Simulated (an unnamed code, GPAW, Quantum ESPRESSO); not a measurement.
# Bands by layer and vacuum level of bilayer T-SnO2, part 6 of 8

Wanted: the bands by layer, the work function or ionisation potential, and valence spectra of bilayer T-SnO2.

unnamed code, Quantum ESPRESSO 7.5 and GPAW 26.7.0; DFT, PBEsol, plane-wave PAW, default files, scalar-relativistic (the session's first sound run).

So far, gap on the k-mesh (eV): step 3 (relaxing the atoms, PBEsol) 2.24; step 4 (bands by layer, PBEsol) 2.22; step 5 (with spin–orbit coupling, PBEsol spin-orbit) 2.22; step 6 (Quantum ESPRESSO: self-consistent run) 2.22.

## Step 9: Quantum ESPRESSO: bands

Level of this step: DFT, PBEsol, plane waves, ultrasoft GBRV pseudopotentials, scalar-relativistic (Quantum ESPRESSO).

The bands are solved at chosen points on the fixed potential, and their plane-wave coefficients give each state's share by layer.

bands.in reads:

```
&control
  calculation = 'bands'
  prefix = 'pes'
  outdir = './tmp'
  pseudo_dir = './pp'
  verbosity = 'high'
/
&system
  ibrav = 0
  nat = 6
  ntyp = 2
  ecutwfc = 40.0
  ecutrho = 200.0
  occupations = 'smearing'
  nbnd = 34
  smearing = 'fd'
  degauss = 0.00147
/
&electrons
  conv_thr = 6e-09
  mixing_beta = 0.3
  electron_maxstep = 120
  mixing_mode = 'local-TF'
  diago_full_acc = .true.
/
ATOMIC_SPECIES
O 15.9990 o_pbesol_v1.2.uspp.F.UPF
Sn 118.7100 sn_pbesol_v1.4.uspp.F.UPF
CELL_PARAMETERS angstrom
 3.230575617 -0.000000000 0.000000000
 -1.615287808 2.797760553 0.000000000
 0.000000000 0.000000000 22.426884851
ATOMIC_POSITIONS crystal
O 0.666666667 0.333333333 0.656898239
Sn -0.000000000 0.000000000 0.612936184
O 0.333333333 0.666666667 0.569082962
O 0.333333333 0.666666667 0.430917038
Sn 0.000000000 0.000000000 0.387063816
O 0.666666667 0.333333333 0.343101761
K_POINTS crystal
48
 0.33333333 0.33333333 0.00000000 1
 0.31666667 0.31666667 0.00000000 1
 0.30000000 0.30000000 0.00000000 1
 0.28333333 0.28333333 0.00000000 1
 0.26666667 0.26666667 0.00000000 1
 0.25000000 0.25000000 0.00000000 1
 ! [... 40 more points ...]
 0.36666667 0.26666667 0.00000000 1
 0.35000000 0.30000000 0.00000000 1
```

Started as:

```
> OMP_NUM_THREADS=1 mpirun -n 8 pw.x -nk 8 -in bands.in > bands.out
```

The program printed:

```text
[banner, memory and clock lines left out]
Program PWSCF v.7.5 starts

          URL

     Atomic positions and unit cell read from directory:
     ./tmp/pes.save/

     Message from routine setup:
     using ibrav=0 with symmetry is DISCOURAGED, use correct ibrav instead

     G-vector sticks info

     bravais-lattice index     =            0
     lattice parameter (alat)  =       6.1049  a.u.
     unit-cell volume          =    1367.9052 (a.u.)^3
     number of atoms/cell      =            6
     number of atomic types    =            2
     number of electrons       =        52.00
     number of Kohn-Sham states=           34
     kinetic-energy cutoff     =      40.0000  Ry
     charge density cutoff     =     200.0000  Ry
     Exchange-correlation= SLA  PW   PSX  PSC
                           (   1   4  10   8   0   0   0)

     celldm(1)=   6.104903  celldm(2)=   0.000000  celldm(3)=   0.000000
     celldm(4)=   0.000000  celldm(5)=   0.000000  celldm(6)=   0.000000

     crystal axes: (cart. coord. in units of alat)
               a(1) = (   1.000000  -0.000000   0.000000 )
               a(2) = (  -0.500000   0.866025   0.000000 )
               a(3) = (   0.000000   0.000000   6.942071 )

     reciprocal axes: (cart. coord. in units 2 pi/alat)
               b(1) = (  1.000000  0.577350 -0.000000 )
               b(2) = (  0.000000  1.154701 -0.000000 )
               b(3) = ( -0.000000 -0.000000  0.144049 )

     PseudoPot. # 1 for O  read from file:
     ./pp/o_pbesol_v1.2.uspp.F.UPF
     Pseudo is Ultrasoft + core correction, Zval =  6.0
     Generated by new atomic code, or converted to UPF format
     Using radial grid of  737 points,  5 beta functions with:
                l(1) =   0
                l(2) =   0
                l(3) =   1
                l(4) =   1
                l(5) =   2
     Q(r) pseudized with  8 coefficients,  rinner =    0.900   0.900   0.900
                                                       0.900   0.900

     PseudoPot. # 2 for Sn read from file:
     ./pp/sn_pbesol_v1.4.uspp.F.UPF
     Pseudo is Ultrasoft + core correction, Zval = 14.0
     Generated by new atomic code, or converted to UPF format
     Using radial grid of  891 points,  6 beta functions with:
                l(1) =   0
                l(2) =   0
                l(3) =   1
                l(4) =   1
                l(5) =   2
                l(6) =   2
     Q(r) pseudized with  8 coefficients,  rinner =    1.350   1.350   1.350
                                                       1.350   1.350

     atomic species   valence    mass     pseudopotential
     O                 6.00    15.99900     O ( 1.00)
     Sn               14.00   118.71000     Sn( 1.00)

     12 Sym. Ops. (no inversion) found

                                    s                        frac. trans.

      isym =  1     identity

 cryst.   s( 1) = (     1          0          0      )
                  (     0          1          0      )
                  (     0          0          1      )

 cart.    s( 1) = (  1.0000000  0.0000000  0.0000000 )
                  (  0.0000000  1.0000000  0.0000000 )
                  (  0.0000000  0.0000000  1.0000000 )

      isym =  2     180 deg rotation - cart. axis [0,1,0]

 cryst.   s( 2) = (    -1          0          0      )
                  (     1          1          0      )
                  (     0          0         -1      )

 cart.    s( 2) = ( -1.0000000  0.0000000  0.0000000 )
                  (  0.0000000  1.0000000  0.0000000 )
                  (  0.0000000  0.0000000 -1.0000000 )

      isym =  3     120 deg rotation - cryst. axis [0,0,1]

 cryst.   s( 3) = (     0          1          0      )
                  (    -1         -1          0      )
                  (     0          0          1      )

 cart.    s( 3) = ( -0.5000000 -0.8660254  0.0000000 )
                  (  0.8660254 -0.5000000  0.0000000 )
                  (  0.0000000  0.0000000  1.0000000 )

      isym =  4     120 deg rotation - cryst. axis [0,0,-1]

 cryst.   s( 4) = (    -1         -1          0      )
                  (     1          0          0      )
                  (     0          0          1      )

 cart.    s( 4) = ( -0.5000000  0.8660254  0.0000000 )
                  ( -0.8660254 -0.5000000  0.0000000 )
                  (  0.0000000  0.0000000  1.0000000 )

      isym =  5     180 deg rotation - cryst. axis [1,-1,0]

 cryst.   s( 5) = (     0         -1          0      )
[...]
cart.    s( 5) = (  0.5000000 -0.8660254  0.0000000 )
[...]
isym =  6     180 deg rotation - cryst. axis [2,1,0]

 cryst.   s( 6) = (     1          1          0      )
[...]
cart.    s( 6) = (  0.5000000  0.8660254  0.0000000 )
[...]
isym =  7     inv. 180 deg rotation - cart. axis [0,0,1]

 cryst.   s( 7) = (     1          0          0      )
[...]
cart.    s( 7) = (  1.0000000  0.0000000  0.0000000 )
[...]
isym =  8     inv. 180 deg rotation - cart. axis [1,0,0]

 cryst.   s( 8) = (    -1          0          0      )
[...]
cart.    s( 8) = ( -1.0000000  0.0000000  0.0000000 )
[...]
isym =  9     inv.  60 deg rotation - cryst. axis [0,0,1]

 cryst.   s( 9) = (    -1         -1          0      )
[...]
cart.    s( 9) = ( -0.5000000  0.8660254  0.0000000 )
[...]
isym = 10     inv.  60 deg rotation - cryst. axis [0,0,-1]

 cryst.   s(10) = (     0          1          0      )
[...]
cart.    s(10) = ( -0.5000000 -0.8660254  0.0000000 )
[...]
isym = 11     inv. 180 deg rotation - cryst. axis [0,1,0]

 cryst.   s(11) = (     1          1          0      )
                  (     0         -1          0      )
                  (     0          0          1      )

 cart.    s(11) = (  0.5000000  0.8660254  0.0000000 )
                  (  0.8660254 -0.5000000  0.0000000 )
                  (  0.0000000  0.0000000  1.0000000 )

      isym = 12     inv. 180 deg rotation - cryst. axis [1,1,0]

 cryst.   s(12) = (     0         -1          0      )
                  (    -1          0          0      )
                  (     0          0          1      )

 cart.    s(12) = (  0.5000000 -0.8660254  0.0000000 )
                  ( -0.8660254 -0.5000000  0.0000000 )
                  (  0.0000000  0.0000000  1.0000000 )

   Cartesian axes

     site n.     atom                  positions (alat units)
         1        O      tau(   1) = (   0.5000000   0.2886751   4.5602341  )
[...]
number of k points=    48  Fermi-Dirac smearing, width (Ry)=  0.0015
                       cart. coord. in units 2pi/alat
        k(    1) = (   0.3333333   0.5773503   0.0000000), wk =   0.0416667
        k(    2) = (   0.3166667   0.5484828   0.0000000), wk =   0.0416667
        k(    3) = (   0.3000000   0.5196152   0.0000000), wk =   0.0416667
        k(    4) = (   0.2833333   0.4907477   0.0000000), wk =   0.0416667
        k(    5) = (   0.2666667   0.4618802   0.0000000), wk =   0.0416667
        k(    6) = (   0.2500000   0.4330127   0.0000000), wk =   0.0416667
        k(    7) = (   0.2333333   0.4041452   0.0000000), wk =   0.0416667
        k(    8) = (   0.2166667   0.3752777   0.0000000), wk =   0.0416667
        k(    9) = (   0.2000000   0.3464102   0.0000000), wk =   0.0416667
        k(   10) = (   0.1833333   0.3175426   0.0000000), wk =   0.0416667
        k(   11) = (   0.1666667   0.2886751   0.0000000), wk =   0.0416667
        k(   12) = (   0.1500000   0.2598076   0.0000000), wk =   0.0416667
        k(   13) = (   0.1333333   0.2309401   0.0000000), wk =   0.0416667
        k(   14) = (   0.1166667   0.2020726   0.0000000), wk =   0.0416667
        k(   15) = (   0.1000000   0.1732051   0.0000000), wk =   0.0416667
        k(   16) = (   0.0833333   0.1443376   0.0000000), wk =   0.0416667
[...]
cryst. coord.
[...]
k(   41) = (   0.4666667   0.0666667   0.0000000), wk =   0.0416667
        k(   42) = (   0.4500000   0.1000000   0.0000000), wk =   0.0416667
        k(   43) = (   0.4333333   0.1333333   0.0000000), wk =   0.0416667
        k(   44) = (   0.4166667   0.1666667   0.0000000), wk =   0.0416667
        k(   45) = (   0.4000000   0.2000000   0.0000000), wk =   0.0416667
        k(   46) = (   0.3833333   0.2333333   0.0000000), wk =   0.0416667
        k(   47) = (   0.3666667   0.2666667   0.0000000), wk =   0.0416667
        k(   48) = (   0.3500000   0.3000000   0.0000000), wk =   0.0416667

     Dense  grid:    65381 G-vectors     FFT dimensions: (  27,  27, 192)

     Smooth grid:    46899 G-vectors     FFT dimensions: (  25,  25, 180)

     Check: negative core charge=   -0.000001

     The potential is recalculated from file :
     ./tmp/pes.save/charge-density

     negative rho (up, down):  2.356E-04 0.000E+00
     Starting wfcs are   34 randomized atomic wfcs

     Band Structure Calculation
     Davidson diagonalization with overlap

     Computing kpt #:     1  of     6 on this pool

     Computing kpt #:     2  of     6 on this pool

     Computing kpt #:     3  of     6 on this pool

     Computing kpt #:     4  of     6 on this pool

     Computing kpt #:     5  of     6 on this pool

     Computing kpt #:     6  of     6 on this pool

     ethr =  1.15E-11,  avg # of iterations = 65.1

     End of band structure calculation

          k = 0.3333 0.5774 0.0000 (  5862 PWs)   bands (ev):

   -22.2536 -22.2488 -22.2455 -22.2454 -21.6262 -21.6262 -21.6262 -21.6261
   -21.6127 -21.6123 -17.6632 -17.6230 -17.6228 -17.6105  -8.7503  -8.7168
    -5.8517  -5.8460  -5.7794  -5.7387  -4.8345  -4.7521  -2.5227  -2.3452
    -2.2959  -2.1111   4.0897   4.1061   7.1369   7.6549   8.1834   8.2490
     8.3141   8.4487

          k = 0.3167 0.5485 0.0000 (  5870 PWs)   bands (ev):

   -22.3010 -22.2983 -22.1941 -22.1920 -21.6393 -21.6392 -21.6260 -21.6257
   -21.5997 -21.5995 -17.7948 -17.7676 -17.5054 -17.4797  -8.7397  -8.7059
    -5.9062  -5.8218  -5.8049  -5.7095  -4.7894  -4.7074  -2.5373  -2.3376
    -2.3106  -2.1029   4.0721   4.0899   7.0889   7.6022   7.9748   8.1538
     8.4753   8.6384

          k = 0.3000 0.5196 0.0000 (  5878 PWs)   bands (ev):

   -22.3422 -22.3395 -22.1413 -22.1392 -21.6509 -21.6508 -21.6339 -21.6336
   -21.5802 -21.5799 -17.9567 -17.9306 -17.3872 -17.3601  -8.7046  -8.6704
    -5.9926  -5.9069  -5.7366  -5.6418  -4.6760  -4.5956  -2.5761  -2.3492
    -2.3199  -2.0838   4.0227   4.0442   6.9683   7.4794   7.7387   7.9516
     8.7332   8.8857

          k = 0.2833 0.4907 0.0000 (  5872 PWs)   bands (ev):

   -22.3725 -22.3698 -22.0919 -22.0900 -21.6608 -21.6606 -21.6426 -21.6423
   -21.5621 -21.5618 -18.1290 -18.1033 -17.2897 -17.2615  -8.6416  -8.6067
    -6.0754  -5.9894  -5.6473  -5.5514  -4.5248  -4.4472  -2.6292  -2.4018
    -2.3019  -2.0634   3.9466   3.9729   6.7984   7.3106   7.5061   7.7609
     8.9577   9.1046

          k = 0.2667 0.4619 0.0000 (  5876 PWs)   bands (ev):

[...]
9.1306   9.2797

          k = 0.2500 0.4330 0.0000 (  5878 PWs)   bands (ev):

[...]
9.0325   9.2606

          k = 0.2333 0.4041 0.0000 (  5860 PWs)   bands (ev):

[...]
8.6768   8.9584

          k = 0.2167 0.3753 0.0000 (  5848 PWs)   bands (ev):

[...]
8.3086   8.5971

          k = 0.2000 0.3464 0.0000 (  5840 PWs)   bands (ev):

[...]
7.9504   8.2562

          k = 0.1833 0.3175 0.0000 (  5828 PWs)   bands (ev):

[...]
7.6151   7.9488

          k = 0.1667 0.2887 0.0000 (  5830 PWs)   bands (ev):

[...]
7.3132   7.6937

          k = 0.1500 0.2598 0.0000 (  5808 PWs)   bands (ev):

[...]
7.0625   7.5255

          k = 0.1333 0.2309 0.0000 (  5816 PWs)   bands (ev):

[...]
6.9080   7.4796

          k = 0.1167 0.2021 0.0000 (  5814 PWs)   bands (ev):

[...]
6.8866   7.5430

          k = 0.1000 0.1732 0.0000 (  5828 PWs)   bands (ev):

[...]
k = 0.0833 0.1443 0.0000 (  5826 PWs)   bands (ev):

[...]
k = 0.4667 0.3464 0.0000 (  5856 PWs)   bands (ev):

[...]
8.9596   9.7348

          k = 0.4500 0.3753 0.0000 (  5846 PWs)   bands (ev):

[...]
8.9888   9.7122

          k = 0.4333 0.4041 0.0000 (  5860 PWs)   bands (ev):

[...]
9.0274   9.6374

          k = 0.4167 0.4330 0.0000 (  5864 PWs)   bands (ev):

[...]
9.0651   9.4896

          k = 0.4000 0.4619 0.0000 (  5870 PWs)   bands (ev):

[...]
9.0521   9.2916

          k = 0.3833 0.4907 0.0000 (  5876 PWs)   bands (ev):

[...]
8.9092   9.0709

          k = 0.3667 0.5196 0.0000 (  5872 PWs)   bands (ev):

   -22.3614 -22.3587 -22.1222 -22.1201 -21.6662 -21.6660 -21.6013 -21.6009
   -21.5964 -21.5963 -17.9501 -17.9239 -17.3854 -17.3584  -8.7188  -8.6841
    -5.9132  -5.8511  -5.8245  -5.7624  -4.6457  -4.5620  -2.5656  -2.3424
    -2.3280  -2.0901   4.0133   4.0370   6.8799   7.3326   7.9019   8.1724
     8.6920   8.8430

          k = 0.3500 0.5485 0.0000 (  5874 PWs)   bands (ev):

   -22.3058 -22.3032 -22.1893 -22.1871 -21.6453 -21.6452 -21.6118 -21.6117
   -21.6078 -21.6074 -17.7936 -17.7664 -17.5056 -17.4798  -8.7415  -8.7076
    -5.8657  -5.8509  -5.7906  -5.7467  -4.7844  -4.7020  -2.5357  -2.3389
    -2.3095  -2.1039   4.0708   4.0890   7.0746   7.5740   8.0111   8.2063
     8.4577   8.6180

     XML data file, pseudopotentials, collected wavefunctions

```

A(k,E), total over k along the path and E. Zero: valence-band maximum.

Values in eV⁻¹, 12 rows by 16 columns, each cell a mean:
```
0.1 0.2 1.7 1.1 0.1 0.3 1.1 0.7 0.1 0.3 1.6 1.9 2.0 1.7 0.3 0.1
0.0 0.0 0.0 0.8 1.4 0.1 0.0 0.0 0.7 1.7 0.2 0.1 0.0 0.0 0.0 0.0
0.0 0.0 0.0 0.0 0.6 1.6 0.5 1.0 1.4 0.1 0.0 0.0 0.0 0.0 0.0 0.0
0.0 0.0 0.0 0.0 0.0 0.5 1.5 1.0 0.1 0.0 0.0 0.0 0.0 0.0 0.0 0.0
0.0 0.0 0.0 0.0 0.0 0.0 0.1 0.1 0.0 0.0 0.0 0.0 0.0 0.0 0.0 0.0
1.4 1.1 1.0 1.0 0.6 0.3 0.1 0.2 0.5 0.7 0.7 0.7 0.7 1.0 1.2 1.4
2.8 2.6 2.9 3.2 4.3 4.9 5.3 4.9 3.8 3.4 3.4 3.8 4.0 2.9 2.9 2.8
0.1 0.6 2.0 2.0 1.8 4.1 4.5 4.8 3.9 2.3 2.1 1.6 1.8 2.0 1.0 0.1
2.0 1.6 1.5 2.0 3.2 0.7 0.1 0.2 1.9 2.7 1.9 1.1 0.4 0.2 1.0 2.0
3.8 3.3 2.4 2.0 0.5 1.7 2.0 1.9 0.8 1.2 2.0 1.5 1.6 2.1 3.2 3.7
0.2 0.9 0.5 0.4 1.9 0.4 0.1 0.1 1.4 1.3 0.2 1.4 1.7 1.9 0.8 0.2
0.0 0.0 1.1 1.7 0.1 0.0 0.0 0.0 0.0 0.7 1.8 0.2 0.0 0.0 0.0 0.0
```
Columns: k along the path (Å⁻¹) from 0 to 3.07; rows upwards: E (eV) from -5.96 to 5.60.

Peaks of A(k,E) at the labelled points: for each region the eleven nearest the zero at most, each over 6 % of that point's highest, and the highest may be left out; weight and spread sum the levels within three half widths or 0.3 eV, so near peaks share levels. Peaks of the spectral function, the first 40 of 74 rows:

| point | weight on | E (eV) | A (1/eV) | weight near the peak | rms spread of levels (eV) |
| --- | --- | --- | --- | --- | --- |
| K | total | -3.8 | 16.16 | 4 | 0.047 |
| K | total | -3.74 | 14.59 | 4 | 0.047 |
| K | total | -2.78 | 8.169 | 2 | 0.041 |
| K | total | -2.72 | 8.257 | 2 | 0.041 |
| K | total | -0.48 | 7.231 | 3 | 0.097 |
| K | total | -0.28 | 10.96 | 4 | 0.147 |
| K | total | -0.08 | 7.078 | 3 | 0.101 |
| K | top | -3.8 | 5.083 | 1.303 | 0.05 |
| K | top | -3.72 | 4.59 | 1.303 | 0.05 |
| K | top | -2.78 | 2.331 | 0.569 | 0.041 |
| K | top | -2.72 | 2.351 | 0.569 | 0.041 |
| K | top | -0.48 | 1.973 | 1.001 | 0.091 |
| K | top | -0.28 | 3.975 | 1.256 | 0.133 |
| K | top | -0.08 | 1.898 | 0.995 | 0.094 |
| K | middle | -3.8 | 5.992 | 1.394 | 0.041 |
| K | middle | -2.78 | 3.508 | 0.861 | 0.041 |
| K | middle | -2.72 | 3.555 | 0.861 | 0.041 |
| K | middle | -0.48 | 3.284 | 0.999 | 0.103 |
| K | middle | -0.28 | 3.013 | 1.487 | 0.167 |
| K | middle | -0.08 | 3.283 | 1.009 | 0.106 |
| Γ | total | -3.7 | 6.535 | 2 | 0.106 |
| Γ | total | -3.5 | 6.725 | 2 | 0.106 |
| Γ | total | -1.4 | 24.16 | 4 | 0.012 |
| Γ | total | -0.96 | 29.24 | 5 | 0.014 |
| Γ | total | -0.54 | 6.867 | 1 | 0 |
| Γ | total | 2.22 | 6.399 | 1 | 0 |
| Γ | total | 2.68 | 6.284 | 1 | 0 |
| Γ | total | 5.44 | 6.478 | 2 | 0.126 |
| Γ | top | -3.7 | 2.123 | 0.671 | 0.106 |
| Γ | top | -3.5 | 2.323 | 0.671 | 0.106 |
| Γ | top | -1.4 | 6.914 | 1.14 | 0.012 |
| Γ | top | -0.96 | 8.947 | 1.535 | 0.014 |
| Γ | top | -0.54 | 2.35 | 0.345 | 0 |
| Γ | top | 2.22 | 2.066 | 0.323 | 0 |
| Γ | top | 2.68 | 2.086 | 0.332 | 0 |
| Γ | top | 5.44 | 1.858 | 0.575 | 0.126 |
| Γ | middle | -3.7 | 2.288 | 0.659 | 0.106 |
| Γ | middle | -3.5 | 2.079 | 0.659 | 0.106 |
| Γ | middle | -1.4 | 10.33 | 1.719 | 0.012 |
| Γ | middle | -0.96 | 11.35 | 1.929 | 0.014 |

Levels are drawn here with a half width of 0.05 eV, so heights of A(k,E) don't compare between steps with other widths.

[end of part 6 of 8]

[Logs are printed without paths, hosts, clocks, repeated set-up lines and the standing remarks that a program may print on its own settings, such as how far it seeks lower states.]

[Hosts, paths, dates, database ids (printed as entryN), source tags and the programs' standing remarks are cut or masked in the printed files.]

[Maps of the electrostatic potential energy from the unnamed code leave out the sawtooth potential of an applied field or a dipole correction, so their vacuum need not be flat; work functions include it.]
